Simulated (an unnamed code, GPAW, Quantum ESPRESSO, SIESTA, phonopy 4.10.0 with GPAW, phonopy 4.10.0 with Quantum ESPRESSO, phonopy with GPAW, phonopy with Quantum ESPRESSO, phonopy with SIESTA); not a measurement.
# NbB2 (P6/mmm): zone-centre modes from displaced atoms

Aim: the zone-centre modes of NbB2 (P6/mmm) from the forces on displaced atoms, in more than one program.

Calculated with Quantum ESPRESSO 7.5; DFT LDA, scalar-relativistic, plane waves, JTH PAW pseudopotentials (first level).

Most raw output is cut from this account.

## 1. The starting structure

The structure is hexagonal, space group P6/mmm (No. 191). Conventional cell: a = 3.110 Å, b = 3.110 Å, c = 3.270 Å, α = 90.00°, β = 90.00°, γ = 120.00°. Nb has 12 B at 2.43 Å nearest. B has 3 B at 1.80 Å and 6 Nb at 2.43 Å nearest. Farther neighbours are not listed.

## 2. A probe with smearing

A cheap run with smearing and empty bands tells whether the crystal has a gap, which sets the smearing width and the k meshes later on.

This step: DFT LDA, scalar-relativistic, plane waves, PAW; PAW set soft_1 (unnamed code).

The input, input.yaml:

```yaml
crystal:
  lattice:
    - [3.11, 0.0, 0.0]
    - [-1.555, 2.6933390058, 0.0]
    - [0.0, 0.0, 3.27]
  atoms:
    - { symbol: Nb, position: [0.0, 0.0, 0.0] }
    - { symbol: B, position: [0.3333333333, 0.6666666667, 0.5] }
    - { symbol: B, position: [0.6666666667, 0.3333333333, 0.5] }
kpoints:
  mp_grid: { grid: [6, 6, 6] }
hamiltonian:
  xc: lda
  pseudopotentials: { kind: paw, paw: { folder: soft_1 }, xc_functional: pbe }
scf:
  occupations: { method: gaussian, width: 0.1 }
output:
  forces: true
  stress: true
  eigenvalues: true
```

Command:

```bash
dft run input.yaml --threads 4 --pin off --max-ram 9216MiB --backend cpu --events-out ev --progress --plain --runs-dir out
```

Run time: 0.88 s. Hardware: 4 threads of Arm Neoverse V2, shared host; peak memory 0.26 GiB.

Worked out from the results:

```yaml
pressure: -6.436 GPa
volume_per_atom: 9.130 Å³
gap_on_the_k_mesh: 0 eV
```

No gap opens on this mesh, so smearing is kept; the start stands at -6.4 GPa.

## 3. The level's own cell, Quantum ESPRESSO LDA

A level has its own equilibrium cell, which is sought here; levels that aren't relaxed below take the first one's cell. Plane waves with JTH PAW potentials: the basis doesn't move with the atoms and converges with the cutoff.

This step: DFT LDA, scalar-relativistic, plane waves, JTH PAW pseudopotentials (Quantum ESPRESSO 7.5).

The input, relax.py:

```python
import os
import numpy as np
from ase.io import read, write
from ase.calculators.espresso import Espresso, EspressoProfile
from ase.constraints import FixSymmetry
from ase.optimize import BFGS
from ase.filters import FrechetCellFilter

def calculator(label):
    return Espresso(profile=EspressoProfile(command='mpirun -n 4 pw.x -nk 4', pseudo_dir=os.path.abspath('pseudo')), directory=label,
                    pseudopotentials={'Nb': 'Nb.upf', 'B': 'B.upf'}, kpts=(15, 15, 14),
                    input_data=dict(ecutwfc=54.0, ecutrho=270.0, occupations='smearing', smearing='fd', degauss=0.00735, conv_thr=1e-10,
                                    mixing_beta=0.7, electron_maxstep=200, tprnfor=True, tstress=True))

atoms = read('POSCAR')
atoms.set_constraint(FixSymmetry(atoms, symprec=1e-3))
atoms.calc = calculator('relax')
opt = BFGS(FrechetCellFilter(atoms), trajectory='relax.traj')
if not opt.run(fmax=0.002, steps=80):
    raise RuntimeError('relaxation not converged')
print('cell', atoms.cell.cellpar().round(4), 'volume per atom', round(atoms.get_volume() / len(atoms), 4))
```

The input, POSCAR:

```
Nb B 
 1.0000000000000000
     3.1099999999999999    0.0000000000000000    0.0000000000000000
    -1.5549999999999999    2.6933390058000000    0.0000000000000000
     0.0000000000000000    0.0000000000000000    3.2700000000000000
 Nb  B  
   1   2
Direct
  0.0000000000000000  0.0000000000000000  0.0000000000000000
  0.3333333333000000  0.6666666667000000  0.4999999999999999
  0.6666666666999999  0.3333333333000000  0.4999999999999999
```

Command:

```bash
python relax.py
```

The steps of the relaxation:

```csv
step,energy less that of the first step (eV),volume (Å³)
1,0.0000,27.39
2,-0.0064,27.24
3,-0.0156,26.74
4,-0.0158,26.75
5,-0.0168,26.80
6,-0.0168,26.80
```

```csv
"conventional cell, symmetrised",before,after,change
a (Å),3.110,3.072,-1.2 %
b (Å),3.110,3.072,-1.2 %
c (Å),3.270,3.278,+0.2 %
volume (Å³/atom),9.13,8.93,-2.2 %
```

Final coordinates:

```xyz
3
Lattice="3.0724 0.0000 0.0000 -1.5362 2.6608 0.0000 0.0000 0.0000 3.2778" Properties=species:S:1:pos:R:3 pbc="T T T"
Nb    0.0000    0.0000    0.0000
B     0.0000    1.7739    1.6389
B     1.5362    0.8869    1.6389
```

Worked out from the results:

| Property | Result |
| --- | --- |
| volume per atom | 8.932 Å³ |

The cutoff is raised for this step, since the stress converges more slowly than the forces and a low one would shrink the cell.

## 4. Forces on displaced atoms, Quantum ESPRESSO LDA (own cell)

At the zone centre all cells move alike, so single atoms of the unit cell are moved, by 0.02 Å along the few directions that symmetry leaves unlike.

The input, forces.py:

```python
import os
import numpy as np
from ase.io import read, write
from ase.calculators.espresso import Espresso, EspressoProfile
from glob import glob

def calculator(label):
    return Espresso(profile=EspressoProfile(command='mpirun -n 4 pw.x -nk 4', pseudo_dir=os.path.abspath('pseudo')), directory=label,
                    pseudopotentials={'Nb': 'Nb.upf', 'B': 'B.upf'}, kpts=(15, 15, 14),
                    input_data=dict(ecutwfc=40.0, ecutrho=200.0, occupations='smearing', smearing='fd', degauss=0.00735, conv_thr=1e-10,
                                    mixing_beta=0.7, electron_maxstep=200, tprnfor=True, tstress=False))

forces = []
for name in sorted(glob('POSCAR-*')):
    atoms = read(name, format='vasp')
    atoms.calc = calculator(name.replace('POSCAR', 'disp'))
    forces.append(atoms.get_forces())
    print(name, 'energy', round(atoms.get_potential_energy(), 6), 'eV  largest force', round(float(abs(forces[-1]).max()), 5), 'eV/A', flush=True)
np.save('forces.npy', np.array(forces))
```

The input, POSCAR:

```
Nb B 
 1.0000000000000000
     3.0724282658749988    0.0000000000000000    0.0000000000000000
    -1.5362141079374998    2.6608009439868754    0.0000000000000000
     0.0000000000000000    0.0000000000000000    3.2777976999999998
 Nb  B  
   1   2
Direct
  0.0000000000000000  0.0000000000000000  0.0000000000000000
  0.3333333333333333  0.6666666666666666  0.5000000000000000
  0.6666666666666666  0.3333333333333333  0.5000000000000000
```

The input, displace.py:

```python
import phonopy
from phonopy.interface.calculator import read_crystal_structure, write_supercells_with_displacements

cell, info = read_crystal_structure('POSCAR', interface_mode='vasp')
ph = phonopy.Phonopy(cell, supercell_matrix=[1, 1, 1], primitive_matrix='P')
ph.generate_displacements(distance=0.02)
write_supercells_with_displacements('vasp', ph.supercell, ph.supercells_with_displacements)
ph.save('phonopy_disp.yaml')
print(len(ph.supercells_with_displacements), 'displaced supercells of', len(ph.supercell), 'atoms')
```

Command:

```bash
python displace.py
python forces.py
```

The largest force component is 0.23 eV/Å. The forces are taken at 40 Ry, well under the cutoff of the relaxation, so they carry a larger basis error.

## 5. Force constants by phonopy, Quantum ESPRESSO LDA (own cell)

Forces over shifts give the constants, symmetry fills in the rest, and the drift of the forces is removed so that the acoustic modes vanish at Γ.

The input, phonons.py:

```python
import numpy as np
import phonopy

ph = phonopy.load('phonopy_disp.yaml', produce_fc=False, is_nac=False)
f = np.load('forces.npy')
ph.forces = f - f.mean(axis=1, keepdims=True)
ph.produce_force_constants()
ph.symmetrize_force_constants()
ph.run_qpoints([[0, 0, 0]])
print('THz', np.round(ph.qpoints.frequencies[0], 3))
ph.set_irreps([0, 0, 0], degeneracy_tolerance=0.05)
ph.show_irreps()
```

Command:

```bash
python phonons.py
```

Numbers from this step:

- highest optical zone-centre mode (no LO-TO term): 817.1 cm⁻¹
- lowest optical zone-centre mode: 433.3 cm⁻¹

No LO-TO term; unit eigenvectors of the mass-weighted matrix. The modes at Γ (shares of kinetic energy by element, %):

```csv
mode,frequency (cm⁻¹),Nb %,B %
1,0.0,81,19
2,0.0,81,19
3,0.0,81,19
4,433.3,19,81
5,433.3,19,81
6,496.5,19,81
7,560.4,0,100
8,817.1,0,100
9,817.1,0,100
```

Displacements in mode 5 (433.3 cm⁻¹), the largest set to 1:
```
Nb1 -0.23  0.00  0.00
B2   1.00  0.00  0.00
B3   1.00  0.00  0.00
```

Displacements in mode 8 (817.1 cm⁻¹), the largest set to 1:
```
Nb1  0.00  0.00  0.00
B2   1.00 -0.12  0.00
B3  -1.00  0.12  0.00
```

The lowest optical mode at Γ lies at 433 cm⁻¹.

## 6. The level's own cell, GPAW LDA

A level has its own equilibrium cell, which is sought here; levels that aren't relaxed below take the first one's cell. Plane waves don't move with the atoms and converge with the cutoff; the PAW setups add fixed atomic parts.

This step: DFT LDA, scalar-relativistic, plane waves, GPAW PAW setups (GPAW 26.7.0).

The input, relax.py:

```python
import os
import numpy as np
from ase.io import read, write
from gpaw import GPAW, PW, FermiDirac
from ase.constraints import FixSymmetry
from ase.optimize import BFGS
from ase.filters import FrechetCellFilter

def calculator(label):
    return GPAW(mode=PW(850), xc='LDA', kpts={'size': (15, 15, 12), 'gamma': True}, occupations=FermiDirac(0.1),
                convergence={'forces': 1e-4, 'density': 1e-7}, maxiter=200, txt=label + '.txt')

atoms = read('POSCAR')
atoms.set_constraint(FixSymmetry(atoms, symprec=1e-3))
atoms.calc = calculator('relax')
opt = BFGS(FrechetCellFilter(atoms), trajectory='relax.traj')
if not opt.run(fmax=0.002, steps=80):
    raise RuntimeError('relaxation not converged')
print('cell', atoms.cell.cellpar().round(4), 'volume per atom', round(atoms.get_volume() / len(atoms), 4))
```

POSCAR is that of step 4.

Command:

```bash
mpirun -n 4 gpaw python relax.py
```

Relaxation path:

```csv
step,energy less that of the first step (eV),volume (Å³)
1,0.0000,26.80
2,-0.0002,26.77
3,-0.0004,26.67
4,-0.0004,26.67
5,-0.0005,26.67
```

```csv
"conventional cell, symmetrised",before,after,change
a (Å),3.072,3.070,-0.1 %
b (Å),3.072,3.070,-0.1 %
c (Å),3.278,3.268,-0.3 %
volume (Å³/atom),8.93,8.89,-0.5 %
```

The relaxed structure:

```cif
data_structure
_symmetry_space_group_name_H-M 'P 1'
_symmetry_Int_Tables_number 1
_cell_length_a 3.0700
_cell_length_b 3.0700
_cell_length_c 3.2677
_cell_angle_alpha 90.000
_cell_angle_beta 90.000
_cell_angle_gamma 120.000
_cell_volume 26.67
loop_
_atom_site_label
_atom_site_type_symbol
_atom_site_fract_x
_atom_site_fract_y
_atom_site_fract_z
_atom_site_occupancy
Nb1 Nb 0.00000 0.00000 0.00000 1
B2 B 0.33333 0.66667 0.50000 1
B3 B 0.66667 0.33333 0.50000 1
```

Numbers from this step:

```yaml
volume_per_atom: 8.890 Å³
```

Its volume is 0.5 % below that of the first level. The cutoff is raised for this step, since the stress converges more slowly than the forces and a low one would shrink the cell.

## 7. Forces on displaced atoms, GPAW LDA (own cell)

The input, forces.py:

```python
import os
import numpy as np
from ase.io import read, write
from gpaw import GPAW, PW, FermiDirac
from glob import glob
from ase.parallel import parprint, world

def calculator(label):
    return GPAW(mode=PW(650), xc='LDA', kpts={'size': (15, 15, 12), 'gamma': True}, occupations=FermiDirac(0.1),
                convergence={'forces': 1e-4, 'density': 1e-7}, maxiter=200, txt=label + '.txt')

forces = []
for name in sorted(glob('POSCAR-*')):
    atoms = read(name, format='vasp')
    atoms.calc = calculator(name.replace('POSCAR', 'disp'))
    forces.append(atoms.get_forces())
    parprint(name, 'energy', round(atoms.get_potential_energy(), 6), 'eV  largest force', round(float(abs(forces[-1]).max()), 5), 'eV/A', flush=True)
if world.rank == 0:
    np.save('forces.npy', np.array(forces))
```

The input, POSCAR:

```
Nb B 
 1.0000000000000000
     3.0699565976237975    0.0000000000000000    0.0000000000000000
    -1.5349782988118987    2.6586604020578508    0.0000000000000000
     0.0000000000000000    0.0000000000000000    3.2677277999999990
 Nb  B  
   1   2
Direct
  0.0000000000000000  0.0000000000000000  0.0000000000000000
  0.3333333333333333  0.6666666666666666  0.5000000000000000
  0.6666666666666666  0.3333333333333333  0.5000000000000000
```

displace.py is that of step 4.

Command:

```bash
python displace.py
mpirun -n 4 gpaw python forces.py
```

Worked out from the results:

```
net force left over, by displaced cell : 0, 0 eV/Å
```

The largest force component is 0.23 eV/Å. The forces are taken at 650 eV, well under the cutoff of the relaxation, so they carry a larger basis error.

## 8. Force constants by phonopy, GPAW LDA (own cell)

phonons.py is that of step 5.

Command:

```bash
python phonons.py
```

Worked out from the results:

| Property | Result |
| --- | --- |
| highest optical zone-centre mode (no LO-TO term) | 818.8 cm⁻¹ |
| lowest optical zone-centre mode | 433.4 cm⁻¹ |

No LO-TO term; unit eigenvectors of the mass-weighted matrix. The modes at Γ (shares of kinetic energy by element, %):

```csv
mode,frequency (cm⁻¹),Nb %,B %
1,0.0,81,19
2,0.0,81,19
3,0.0,81,19
4,433.4,19,81
5,433.4,19,81
6,495.2,19,81
7,564.6,0,100
8,818.8,0,100
9,818.8,0,100
```

The highest optical mode goes from 817.1 cm⁻¹ in the first level to 818.8 cm⁻¹, in a cell 0.5 % smaller.

## 9. Side by side: Quantum ESPRESSO LDA JTH PAW 40 (own cell) and GPAW LDA 650 (own cell)

Modes are matched by rank at each shared wavevector, so modes of unlike symmetry can be paired where their order differs.

Numbers from this step:

```
root-mean-square difference : 2.03 cm⁻¹
largest difference          : 4.17 cm⁻¹
```

Mode numbers are those of the first run; the acoustic modes at Γ are left out. Frequencies side by side, by row:

```csv
q (reciprocal lattice),mode,Quantum ESPRESSO LDA JTH PAW 40 (own cell) (cm⁻¹),GPAW LDA 650 (own cell) (cm⁻¹)
0 0 0,4,433.3,433.4
0 0 0,5,433.3,433.4
0 0 0,6,496.5,495.2
0 0 0,7,560.4,564.6
0 0 0,8,817.1,818.8
0 0 0,9,817.1,818.8
```

The largest difference on the solved modes is 4.2 cm⁻¹, 0.51 % of the first level's highest frequency, between 560 and 565 cm⁻¹ as paired by rank.

## 10. Relaxing the cell, SIESTA LDA DZP

A level has its own equilibrium cell, which is sought here; levels that aren't relaxed below take the first one's cell. Strictly confined atomic orbitals (DZP) keep the basis small; forces then carry an error of the basis and a ripple from the real-space grid.

This step: DFT LDA, numerical atomic orbitals (DZP), PseudoDojo norm-conserving pseudopotentials converted to PSML (SIESTA 5.4.2).

The input, relax.py:

```python
import os
import numpy as np
from ase.io import read, write
from ase.units import Rydberg
from ase.calculators.siesta import Siesta
from ase.calculators.siesta.parameters import Species
from ase.constraints import FixSymmetry
from ase.optimize import BFGS
from ase.filters import FrechetCellFilter

def calculator(label):
    return Siesta(label='siesta', directory=label, command='mpirun -n 4 siesta < PREFIX.fdf > PREFIX.out', xc='PW92', basis_set='DZP',
                  energy_shift=0.005 * Rydberg, mesh_cutoff=800 * Rydberg, spin='non-polarized', pseudo_path=os.path.abspath('pseudo'), symlink_pseudos=True,
                  species=[Species(symbol=e, basis_set='DZP', pseudopotential=e + '.psml') for e in ['Nb', 'B']],
                  fdf_arguments={'kgrid.MonkhorstPack': ['15 0 0 0.0', '0 15 0 0.0', '0 0 12 0.0'], 'SCF.DM.Tolerance': 1e-6, 'MaxSCFIterations': 200, 'SCF.MustConverge': True,
                                 'ElectronicTemperature': '0.1 eV', 'SCF.Mixer.Weight': 0.2, 'SCF.Mixer.History': 8, 'Diag.ParallelOverK': True,
                                 'Grid.CellSampling': ['0.5 0.5 0.0', '0.5 0.0 0.5', '0.0 0.5 0.5']})

atoms = read('POSCAR')
atoms.set_constraint(FixSymmetry(atoms, symprec=1e-3))
atoms.calc = calculator('relax')
opt = BFGS(FrechetCellFilter(atoms), trajectory='relax.traj')
if not opt.run(fmax=0.002, steps=80):
    raise RuntimeError('relaxation not converged')
print('cell', atoms.cell.cellpar().round(4), 'volume per atom', round(atoms.get_volume() / len(atoms), 4))
```

The input, POSCAR:

```
Nb B 
 1.0000000000000000
     3.0724282658749988    0.0000000000000000    0.0000000000000000
    -1.5362141079374998    2.6608009439868754    0.0000000000000000
     0.0000000000000000    0.0000000000000000    3.2777976999999998
 Nb  B  
   1   2
Direct
  0.0000000000000000  0.0000000000000000  0.0000000000000000
  0.3333333333333333  0.6666666666666666  0.5000000000000000
  0.6666666666666666  0.3333333333333333  0.5000000000000000
```

Command:

```bash
python relax.py
```

The steps of the relaxation:

```csv
step,energy less that of the first step (eV),largest force (eV/Å),volume (Å³)
1,0.0000,0.0001,26.80
2,-0.0007,0.0001,26.82
3,-0.0028,0.0001,26.96
4,-0.0030,0.0001,26.95
5,-0.0034,0.0000,26.89
6,-0.0034,0.0000,26.88
7,-0.0034,0.0000,26.87
```

```csv
"conventional cell, symmetrised",before,after,change
a (Å),3.072,3.089,+0.5 %
b (Å),3.072,3.089,+0.5 %
c (Å),3.278,3.252,-0.8 %
volume (Å³/atom),8.93,8.96,+0.3 %
```

Final coordinates:

```cif
data_structure
_symmetry_space_group_name_H-M 'P 1'
_symmetry_Int_Tables_number 1
_cell_length_a 3.0889
_cell_length_b 3.0889
_cell_length_c 3.2522
_cell_angle_alpha 90.000
_cell_angle_beta 90.000
_cell_angle_gamma 120.000
_cell_volume 26.87
loop_
_atom_site_label
_atom_site_type_symbol
_atom_site_fract_x
_atom_site_fract_y
_atom_site_fract_z
_atom_site_occupancy
Nb1 Nb 0.00000 0.00000 0.00000 1
B2 B 0.33333 0.66667 0.50000 1
B3 B 0.66667 0.33333 0.50000 1
```

Numbers from this step:

```
volume per atom : 8.958 Å³
```

Its volume is 0.3 % above that of the first level.

[end of part 1 of 2]

[Host names and launcher messages were left out of these logs when they were recorded.]

[Logs are printed without paths, hosts, clocks, repeated set-up lines and the standing remarks that a program may print on its own settings, such as how far it seeks lower states.]

[Hosts, paths, dates, database ids (printed as entryN), source tags and the programs' standing remarks are cut or masked in the printed files.]
